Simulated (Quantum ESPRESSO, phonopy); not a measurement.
## HfO2: gap against volume, fitted and tested on a withheld row

System: HfO2, 1 Hf and 2 O in the cell, space group Fm-3m. From the study “HfO2 (Fm-3m): phonons against volume”.

Method: DFT PBEsol, scalar-relativistic, plane waves, GBRV ultrasoft pseudopotentials (Quantum ESPRESSO 7.5). Settings shared by all rows: cutoff 45 Ry. Imaginary modes appear at V/V0 = 0.97, 0.985, 1, 1.015, 1.03 and 1.05, so too few stable volumes remain for a free-energy fit. The printed pressures lie 0.31 GPa below −dE/dV of the same runs on average, in a series that spans 21 GPa: energy and stress disagree, as they do when the basis is incomplete, so the pressures are not converged. The supercell is small, so only a few wavevectors are exact.

Results; the value marked ? is withheld:

```csv
volume (Å³/atom),gap (eV)
10.281,3.852
10.44,3.812
10.599,3.774
10.758,3.735
10.917,?
11.129,3.648
```

**Question.** Fit the rows given and predict the gap at volume = 10.917 Å³/atom.

**Law.** While the same band edges bound the gap, it moves smoothly with the deformation; a parabola in u = ln(V/10.758) holds the slope and its change. In symbols, E_g = c0 + c1 u + c2 u², with gap in eV.

**Fit.** Least squares on 5 rows gives c0 = 3.73521, c1 = -2.5726 and c2 = -2.5236e-4.

```csv
volume (Å³/atom),u,computed,fit,computed − fit
10.281,-0.045352,3.852,3.8519,0.0001
10.44,-0.030005,3.812,3.8124,-0.0004
10.599,-0.01489,3.774,3.7735,0.0005
10.758,0,3.735,3.7352,-0.0002
11.129,0.033905,3.648,3.6480,0.0000
```

The slope at u = 0 is -2.57 eV per unit of ln V, the volume deformation potential of the gap.

**Prediction.** At volume = 10.917 Å³/atom, u = 0.014672, so the law predicts 3.6975 eV. The computed value is 3.698 eV, within one unit of its last digit of the prediction. The row lies between fitted rows, so this is an interpolation. The miss is of the size of the rounding of the printed values.

Measured cost of this study's runs, whether or not they are used above (PBEsol, HfO2, cutoff 45 Ry), on shared hosts:

| program | run | atoms | k-mesh | supercell | hardware | runs | wall time |
| --- | --- | --- | --- | --- | --- | --- | --- |
| Quantum ESPRESSO's pw.x | SCF | 3 | 6×6×6 | – | 8 MPI ranks of Arm Neoverse V2 | 1 | 2.1 s |
| Quantum ESPRESSO's pw.x | cell relaxation | 3 | 8×8×8 | – | 8 MPI ranks of Arm Neoverse V2 | 1 | 14 s |
| Quantum ESPRESSO's pw.x | SCF | 3 | 8×8×8 | – | 8 MPI ranks of Arm Neoverse V2 | 6 | 3.1 to 3.8 s each |
| Quantum ESPRESSO's ph.x | phonons by linear response | 3 | 8×8×8 | – | 8 MPI ranks of Arm Neoverse V2 | 6 | 54 to 57 s each |
| Quantum ESPRESSO's pw.x | SCF | 24 in the unit cell | 3×3×3 | 2×2×2 | 4 MPI ranks of Arm Neoverse V2 | 7 | 1.9 to 2.8 min each |

Each time is that of one step. Some steps read the files of earlier runs, which need not all be listed here.

[Logs are printed without paths, hosts, clocks, repeated set-up lines and the standing remarks that a program may print on its own settings, such as how far it seeks lower states.]

[Hosts, paths, dates, database ids (printed as entryN), source tags and the programs' standing remarks are cut or masked in the printed files.]

[A step with changed settings may run another functional than the one named; its input shows which.]
